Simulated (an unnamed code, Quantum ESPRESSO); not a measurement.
# KF (Pm-3m): third-order response, part 2 of 3

Wanted: vibrational spectra of KF (Pm-3m) from linear and non-linear response.

Quantum ESPRESSO 8.0 development, patched; DFT LDA, scalar-relativistic, plane waves, PseudoDojo norm-conserving pseudopotentials.

So far. Step 2 (A probe with smearing): A gap of 5.9 eV opens on this mesh, so the crystal is taken as an insulator; the start stands at -5.8 GPa. Step 4 (Ground state): The cell stands at -0.01 GPa, close enough for phonons. The relaxed cell has a = 3.081 Å (conventional setting).

### Step 5. Zone-centre response

At q = 0 one unit cell holds all displacements; symmetry groups them into irreducible representations that are solved one by one. The response to a field gives ε∞ and the Born charges, which polar modes need. Third-order response adds the Raman tensors.

ph.in

```
phonons
&INPUTPH
  prefix = 'x'
  outdir = './tmp'
  fildyn = 'g.dyn'
  tr2_ph = 1.0d-18
  epsil  = .true.
  lraman = .true.
  elop   = .true.
/
0.000000000000 0.000000000000 0.000000000000
```

Command:

```
> OMP_NUM_THREADS=1 mpirun -n 2 ph.x -nk 2 -in ph.in > ph.out
```

The program printed:

```text
[banners, grids, parts of the stress and lines that vanish by symmetry left out]
[banner, memory and clock lines left out]
Program PHONON v.8.0dev

     Dynamical matrices for q-points given in input
     (   1q-points):
       N         xq(1)         xq(2)         xq(3)
       1   0.000000000   0.000000000   0.000000000

     ./tmp/x.save/

     IMPORTANT: XC functional enforced from input :
     Exchange-correlation= PW
                           (   1   4   0   0   0   0   0)
     Any further DFT definition will be discarded
     Please, verify this is what you really want

     G-vector sticks info

     Reading collected, re-writing distributed wavefunctions in ./tmp/

     Number and degeneracy of irreps per q-point
       N         xq(1)         xq(2)         xq(3)   N irreps
       1   0.000000000   0.000000000   0.000000000       2
        3   3

     Calculation of q =    0.0000000   0.0000000   0.0000000

     phonons

     bravais-lattice index     =            0
     lattice parameter (alat)  =       5.8223  a.u.
     unit-cell volume          =     197.3731 (a.u.)^3
     number of atoms/cell      =            2
     number of atomic types    =            2
     kinetic-energy cut-off    =      84.0000  Ry
     charge density cut-off    =     336.0000  Ry
     convergence threshold     =      1.0E-18
     beta                      =       0.7000
     number of iterations used =            4
     Exchange-correlation= PW
                           (   1   4   0   0   0   0   0)

     celldm(1)=    5.82232  celldm(2)=    0.00000  celldm(3)=    0.00000
     celldm(4)=    0.00000  celldm(5)=    0.00000  celldm(6)=    0.00000

     crystal axes: (cart. coord. in units of alat)
               a(1) = (  1.0000  0.0000  0.0000 )
               a(2) = (  0.0000  1.0000  0.0000 )
               a(3) = (  0.0000  0.0000  1.0000 )

     reciprocal axes: (cart. coord. in units 2 pi/alat)
               b(1) = (  1.0000  0.0000  0.0000 )
               b(2) = (  0.0000  1.0000  0.0000 )
               b(3) = (  0.0000  0.0000  1.0000 )

     Atoms inside the unit cell:

     Cartesian axes

     site n.  atom      mass           positions (alat units)
        1  K      39.0983   tau(    1) = (    0.00000    0.00000    0.00000  )
        2  F      18.9984   tau(    2) = (    0.50000    0.50000    0.50000  )

     Computing dynamical matrix for
                    q = (   0.0000000   0.0000000   0.0000000 )

     49 Sym.Ops. (with q -> -q+G )

     G cutoff =  288.5171  (  20377 G-vectors)     FFT grid: ( 36, 36, 36)
     number of k points=    35
                       cart. coord. in units 2pi/alat
        k(    1) = (   0.0000000   0.0000000   0.0000000), wk =   0.0039062
        k(    2) = (   0.0000000   0.0000000   0.1250000), wk =   0.0234375
        k(    3) = (   0.0000000   0.0000000   0.2500000), wk =   0.0234375
        [... further k-points left out ...]

     PseudoPot. # 1 for K  read from file:
     ./pseudo/K.upf
     Pseudo is Norm-conserving + core correction, Zval =  9.0

     PseudoPot. # 2 for F  read from file:
     ./pseudo/F.upf
     Pseudo is Norm-conserving + core correction, Zval =  7.0

     Mode symmetry, O_h (m-3m)  point group:

     Electric field:
     Dielectric constant
     Born effective charges as d Force / d E
     Raman tensor
     Electro-optic tensor

     Atomic displacements:
     There are    2 irreducible representations

     Representation     1      3 modes -  To be done

     Representation     2      3 modes -  To be done

     Alpha used in Ewald sum =   2.8000

     Electric Fields Calculation

     The passes end when |ddv_scf|^2 is under  1.2E-19 (on this mesh; tr2_ph alone asks  1.0E-18)

      iter #   1   av.it.:   6.0
      thresh= 1.000E-02 alpha_mix =  0.700 |ddv_scf|^2 =  5.205E-08

      [... iterations left out ...]
      iter #   8   av.it.:  10.9
      thresh= 3.763E-10 alpha_mix =  0.700 |ddv_scf|^2 =  1.584E-20

     End of electric fields calculation

          Dielectric constant in cartesian axis

          (       2.310236102       0.000000000       0.000000000 )
          (       0.000000000       2.310236102       0.000000000 )
          (       0.000000000       0.000000000       2.310236102 )

          Effective charges (d Force / dE) in cartesian axis without acoustic sum rule applied (asr)

           atom    1  K     Mean Z*:        1.19386
      Ex  (        1.19386        0.00000        0.00000 )
      Ey  (        0.00000        1.19386        0.00000 )
      Ez  (        0.00000        0.00000        1.19386 )
           atom    2  F     Mean Z*:       -1.19380
      Ex  (       -1.19380        0.00000        0.00000 )
      Ey  (        0.00000       -1.19380        0.00000 )
      Ez  (        0.00000        0.00000       -1.19380 )

          Effective charges Sum: Mean:        0.00005
              0.00005        0.00000        0.00000
              0.00000        0.00005        0.00000
              0.00000        0.00000        0.00005

          Effective charges (d Force / dE) in cartesian axis with asr applied:
           atom    1  K     Mean Z*:        1.19383
      E*x (        1.19383        0.00000        0.00000 )
      E*y (        0.00000        1.19383        0.00000 )
      E*z (        0.00000        0.00000        1.19383 )
           atom    2  F     Mean Z*:       -1.19383
      E*x (       -1.19383        0.00000        0.00000 )
      E*y (        0.00000       -1.19383        0.00000 )
      E*z (        0.00000        0.00000       -1.19383 )

     Calling punch_plot_e
     Writing on file  drho

     Computing Pc [DH,Drho] |psi>

     Derivative coefficient:  0.001000    Threshold: 1.00E-12
     Message from routine dhdrhopsi:
     some bands at k + dk did not converge to eth_ns: the Raman tensors may be inaccurate, compare with a run at another eth_ns or dek
     Non-scf  u_k: avg # of iterations = 20.9
     Non-scf Du_k: avg # of iterations = 27.7

          Dielectric constant from finite-differences

          (       2.310226644       0.000000000       0.000000000 )
          (       0.000000000       2.310226644       0.000000000 )
          (       0.000000000       0.000000000       2.310226644 )

              Electro-optic tensor is defined as
            the derivative of the dielectric tensor
              with respect to one electric field
                 units are Rydberg a.u.

            to obtain the static chi^2 multiply by 1/2

            to convert to pm/Volt multiply per 2.7502

          Electro-optic tensor in cartesian axis:

          (       0.000000000       0.000000000       0.000000000 )
          (       0.000000000       0.000000000      -0.000000000 )
          (       0.000000000      -0.000000000       0.000000000 )

          (       0.000000000       0.000000000       0.000000000 )
          (       0.000000000       0.000000000       0.000000000 )
          (       0.000000000       0.000000000       0.000000000 )

          (       0.000000000       0.000000000       0.000000000 )
          (      -0.000000000       0.000000000       0.000000000 )
          (       0.000000000       0.000000000       0.000000000 )

          Electro-optic tensor: contribution #   1

          (       0.000000000       0.000000000       0.000000000 )
          (       0.000000000       0.000000000       0.000000000 )
          (       0.000000000       0.000000000       0.000000000 )

          (       0.000000000       0.000000000       0.000000000 )
          (       0.000000000       0.000000000       0.000000000 )
          (       0.000000000       0.000000000       0.000000000 )

          (       0.000000000       0.000000000       0.000000000 )
          (       0.000000000       0.000000000       0.000000000 )
          (       0.000000000       0.000000000       0.000000000 )

          Electro-optic tensor: contribution #   2

          (       0.000000000       0.000000000       0.000000000 )
          (       0.000000000       0.000000000       0.000000000 )
          (       0.000000000      -0.000000000       0.000000000 )

          (       0.000000000       0.000000000       0.000000000 )
          (       0.000000000       0.000000000       0.000000000 )
          (       0.000000000       0.000000000       0.000000000 )

          (       0.000000000       0.000000000       0.000000000 )
          (      -0.000000000       0.000000000       0.000000000 )
          (       0.000000000       0.000000000       0.000000000 )

     Computing Second order response

      iter #   1   av.it.:   7.0
      thresh= 1.000E-02 alpha_mix =  0.700 |ddv_scf|^2 =  2.129E-08

      [... iterations left out ...]
      iter #   9   av.it.:  11.3
      thresh= 6.163E-11 alpha_mix =  0.700 |ddv_scf|^2 =  1.307E-21

          Raman tensor (au^-1) in cartesian axis

           atom      1
          (       0.000000000       0.000000000       0.000000000 )
          (       0.000000000       0.000000000       0.000000000 )
          (       0.000000000       0.000000000       0.000000000 )

          (       0.000000000       0.000000000      -0.000000000 )
          (       0.000000000       0.000000000       0.000000000 )
          (      -0.000000000       0.000000000       0.000000000 )

          (       0.000000000      -0.000000000       0.000000000 )
          (      -0.000000000       0.000000000       0.000000000 )
          (       0.000000000       0.000000000       0.000000000 )

           atom      2
          (       0.000000000       0.000000000       0.000000000 )
          (       0.000000000       0.000000000       0.000000000 )
          (       0.000000000       0.000000000       0.000000000 )

          (       0.000000000       0.000000000       0.000000000 )
          (       0.000000000       0.000000000       0.000000000 )
          (       0.000000000       0.000000000       0.000000000 )

          (       0.000000000       0.000000000       0.000000000 )
          (       0.000000000       0.000000000       0.000000000 )
          (       0.000000000       0.000000000       0.000000000 )

     Raman tensor (A^2)

     atom #    1    pol.  1
      0.000000000000E+00      0.000000000000E+00      0.000000000000E+00
      0.000000000000E+00      0.000000000000E+00      0.000000000000E+00
      0.000000000000E+00      0.000000000000E+00      0.000000000000E+00
     atom #    1    pol.  2
      0.000000000000E+00      0.000000000000E+00     -0.485086816183E-23
      0.000000000000E+00      0.000000000000E+00      0.000000000000E+00
[...]
atom #    1    pol.  3
[...]
atom #    2    pol.  1
[...]
atom #    2    pol.  2
[...]
atom #    2    pol.  3
[...]
0.000000000000E+00      0.000000000000E+00      0.000000000000E+00

     Representation #   1 modes #   1   2   3

     Self-consistent Calculation

     The passes end when |ddv_scf|^2 is under  1.2E-19 (on this mesh; tr2_ph alone asks  1.0E-18)

      iter #   1   av.it.:   6.8
      thresh= 1.000E-02 alpha_mix =  0.700 |ddv_scf|^2 =  1.599E-06

      [... iterations left out ...]
      iter #   8   av.it.:  10.9
      thresh= 8.137E-10 alpha_mix =  0.700 |ddv_scf|^2 =  7.127E-20

     End of self-consistent calculation

     Convergence has been achieved

     Representation #   2 modes #   4   5   6

     Self-consistent Calculation

     The passes end when |ddv_scf|^2 is under  1.2E-19 (on this mesh; tr2_ph alone asks  1.0E-18)

      iter #   1   av.it.:   6.7
      thresh= 1.000E-02 alpha_mix =  0.700 |ddv_scf|^2 =  1.304E-06

      [... iterations left out ...]
      iter #   8   av.it.:  11.4
      thresh= 1.529E-10 alpha_mix =  0.700 |ddv_scf|^2 =  1.715E-20

     End of self-consistent calculation

     Convergence has been achieved

     Number of q in the star =    1
     List of q in the star:
          1   0.000000000   0.000000000   0.000000000

          Dielectric constant in cartesian axis

          (       2.310236102       0.000000000       0.000000000 )
          (       0.000000000       2.310236102       0.000000000 )
          (       0.000000000       0.000000000       2.310236102 )

          Effective charges (d Force / dE) in cartesian axis without acoustic sum rule applied (asr)

           atom    1  K     Mean Z*:        1.19386
      Ex  (        1.19386        0.00000        0.00000 )
      Ey  (        0.00000        1.19386        0.00000 )
      Ez  (        0.00000        0.00000        1.19386 )
           atom    2  F     Mean Z*:       -1.19380
      Ex  (       -1.19380        0.00000        0.00000 )
      Ey  (        0.00000       -1.19380        0.00000 )
      Ez  (        0.00000        0.00000       -1.19380 )

          Effective charges Sum: Mean:        0.00005
              0.00005        0.00000        0.00000
              0.00000        0.00005        0.00000
              0.00000        0.00000        0.00005

          Effective charges (d Force / dE) in cartesian axis with asr applied:
           atom    1  K     Mean Z*:        1.19383
      E*x (        1.19383        0.00000        0.00000 )
      E*y (        0.00000        1.19383        0.00000 )
      E*z (        0.00000        0.00000        1.19383 )
           atom    2  F     Mean Z*:       -1.19383
      E*x (       -1.19383        0.00000        0.00000 )
      E*y (        0.00000       -1.19383        0.00000 )
      E*z (        0.00000        0.00000       -1.19383 )

     Diagonalizing the dynamical matrix

     q = (    0.000000000   0.000000000   0.000000000 )

 **************************************************************************
     freq (    1) =       0.059791 [THz] =       1.994424 [cm-1]
     freq (    2) =       0.059791 [THz] =       1.994424 [cm-1]
     freq (    3) =       0.059791 [THz] =       1.994424 [cm-1]
     freq (    4) =       5.422258 [THz] =     180.867052 [cm-1]
     freq (    5) =       5.422258 [THz] =     180.867052 [cm-1]
     freq (    6) =       5.422258 [THz] =     180.867052 [cm-1]
 **************************************************************************

     Mode symmetry, O_h (m-3m)  point group:

     freq (   1-   3) =          2.0  [cm-1]   --> T_1u G_15  G_4- I
     freq (   4-   6) =        180.9  [cm-1]   --> T_1u G_15  G_4- I
```

This step gave:

```yaml
miss_of_the_charge_sum_rule: 6.00e-5 e
largest_acoustic_frequency_at_the_zone_centre_before_the_sum_rule: 1.99 cm⁻¹
highest_optical_zone_centre_mode_no_lo_to_term: 180.9 cm⁻¹
lowest_optical_zone_centre_mode: 180.9 cm⁻¹
mean_high_frequency_dielectric_constant: 2.310
largest_born_charge_in_size_third_of_the_trace: 1.194 e
```

Born charge (rows field, columns displacement), before the sum rule (e), principal values of the symmetric part by kind of site:

| atom | atoms with these values | low | middle | high | mean |
| --- | --- | --- | --- | --- | --- |
| K1 | 1 | 1.19 | 1.19 | 1.19 | 1.19 |
| F2 | 1 | -1.19 | -1.19 | -1.19 | -1.19 |

In full for F2:

```
-1.19  0.00  0.00
 0.00 -1.19  0.00
 0.00  0.00 -1.19
```

High-frequency dielectric tensor:

```
2.31 0.00 0.00
0.00 2.31 0.00
0.00 0.00 2.31
```

The acoustic modes at Γ come out as far as 2.0 cm⁻¹ from zero, where they should vanish, a small numerical error; the Born charges miss their sum rule by 6.0e-5 e, which is good.

### Step 6. Modes with the sum rule

A rigid shift of the crystal must cost nothing, but grids and finite bases break this; the acoustic sum rule is imposed before the matrix is diagonalised again. With Born charges the intensities follow, and the static dielectric tensor.

dynmat.in

```
&INPUT
  fildyn = 'g.dyn'
  asr    = 'simple'
  fileig = 'dynmat.eig'
  lperm  = .true.
/
```

Command:

```
> dynmat.x -in dynmat.in > dynmat.out
```

The program printed:

```text
[banner, memory and clock lines left out]
Program DYNMAT v.8.0dev

     Reading Dynamical Matrix from file g.dyn
     ...Force constants read
     ...epsilon and Z* read
     ...Raman cross sections read
     A direction for q was not specified:TO-LO splitting will be absent

     Polarizability (A^3 units)
     multiply by 0.696018 for Clausius-Mossotti correction (not under assume_isolated = 'mt')
         3.049517    0.000000    0.000000
         0.000000    3.049517    0.000000
         0.000000    0.000000    3.049517

     IR activities are in (D/A)^2/amu units

# mode   [cm-1]    [THz]      IR
    1     -0.00   -0.0000    0.0000
    2     -0.00   -0.0000    0.0000
    3     -0.00   -0.0000    0.0000
    4    180.84    5.4214    2.5718
    5    180.84    5.4214    2.5718
    6    180.84    5.4214    2.5718

Electronic dielectric permittivity tensor (relative, adimensional)
         2.310236    0.000000    0.000000
         0.000000    2.310236    0.000000
         0.000000    0.000000    2.310236

 ... with zone-center polar mode contributions
         8.044928    0.000000    0.000000
         0.000000    8.044928    0.000000
         0.000000    0.000000    8.044928
```

Numbers from this step:

- highest optical zone-centre mode (no LO-TO term): 180.8 cm⁻¹
- lowest optical zone-centre mode: 180.8 cm⁻¹
- mean static dielectric constant: 8.045

Unit eigenvectors of the mass-weighted matrix after the sum rule; no LO-TO term. The modes at Γ (shares of kinetic energy by element, %):

| mode | frequency (cm⁻¹) | symmetry | K % | F % |
| --- | --- | --- | --- | --- |
| 1 | 0.0 | acoustic | 67 | 33 |
| 2 | 0.0 | acoustic | 67 | 33 |
| 3 | 0.0 | acoustic | 67 | 33 |
| 4 | 180.8 | T1u | 33 | 67 |
| 5 | 180.8 | T1u | 33 | 67 |
| 6 | 180.8 | T1u | 33 | 67 |

Displacements in mode 5 (180.8 cm⁻¹), the largest set to 1:
```
K1   0.00  0.00 -0.49
F2   0.00  0.00  1.00
```

Degenerate modes summed, no LO-TO term. Lines of the infrared spectrum (strongest = 100):

| position (cm⁻¹) | lines merged | label | IR intensity, relative |
| --- | --- | --- | --- |
| 181 | 3 | T1u | 100 |

Static dielectric tensor (ions relaxed, fixed cell):

```
8.04 0.00 0.00
0.00 8.04 0.00
0.00 0.00 8.04
```

The rule moves no optical mode by more than 0.1 cm⁻¹.

### Step 7. Sum rules set otherwise (asr crystal)

The rule can be imposed in more than one way; the choices should agree where the raw error is small.

dynmat.in

```
&INPUT
  fildyn = 'g.dyn'
  asr    = 'crystal'
  fileig = 'dynmat.eig'
  lperm  = .true.
/
```

Command:

```
> dynmat.x -in dynmat.in > dynmat.out
```

The program printed:

```text
[banner, memory and clock lines left out]
Program DYNMAT v.8.0dev

     Reading Dynamical Matrix from file g.dyn
     ...Force constants read
     ...epsilon and Z* read
     ...Raman cross sections read
     Acoustic Sum Rule: || Z*(ASR) - Z*(orig)|| =    6.687396E-05
     Acoustic Sum Rule: ||dyn(ASR) - dyn(orig)||=    3.935269E-05
     A direction for q was not specified:TO-LO splitting will be absent

     Polarizability (A^3 units)
     multiply by 0.696018 for Clausius-Mossotti correction (not under assume_isolated = 'mt')
         3.049517    0.000000    0.000000
         0.000000    3.049517    0.000000
         0.000000    0.000000    3.049517

     IR activities are in (D/A)^2/amu units

# mode   [cm-1]    [THz]      IR
    1      0.00    0.0000    0.0000
    2      0.00    0.0000    0.0000
    3      0.00    0.0000    0.0000
    4    180.85    5.4218    2.5718
    5    180.85    5.4218    2.5718
    6    180.85    5.4218    2.5718

Electronic dielectric permittivity tensor (relative, adimensional)
         2.310236    0.000000    0.000000
         0.000000    2.310236    0.000000
         0.000000    0.000000    2.310236

 ... with zone-center polar mode contributions
         8.044135    0.000000    0.000000
         0.000000    8.044135    0.000000
         0.000000    0.000000    8.044135
```

Read from the output:

| Property | Result |
| --- | --- |
| mean static dielectric constant | 8.044 |

Zone-centre frequencies as printed; negative means imaginary. Modes:

| mode | frequency (cm⁻¹) |
| --- | --- |
| 1 | 0 |
| 2 | 0 |
| 3 | 0 |
| 4 | 180.8 |
| 5 | 180.8 |
| 6 | 180.8 |

Against the first rule no mode moves by more than 0.1 cm⁻¹.

(Part 2 of 3 ends here.)

[Host names and launcher messages were left out of these logs when they were recorded.]

[Logs are printed without paths, hosts, clocks, repeated set-up lines and the standing remarks that a program may print on its own settings, such as how far it seeks lower states.]

[Hosts, paths, dates, database ids (printed as entryN), source tags and the programs' standing remarks are cut or masked in the printed files.]
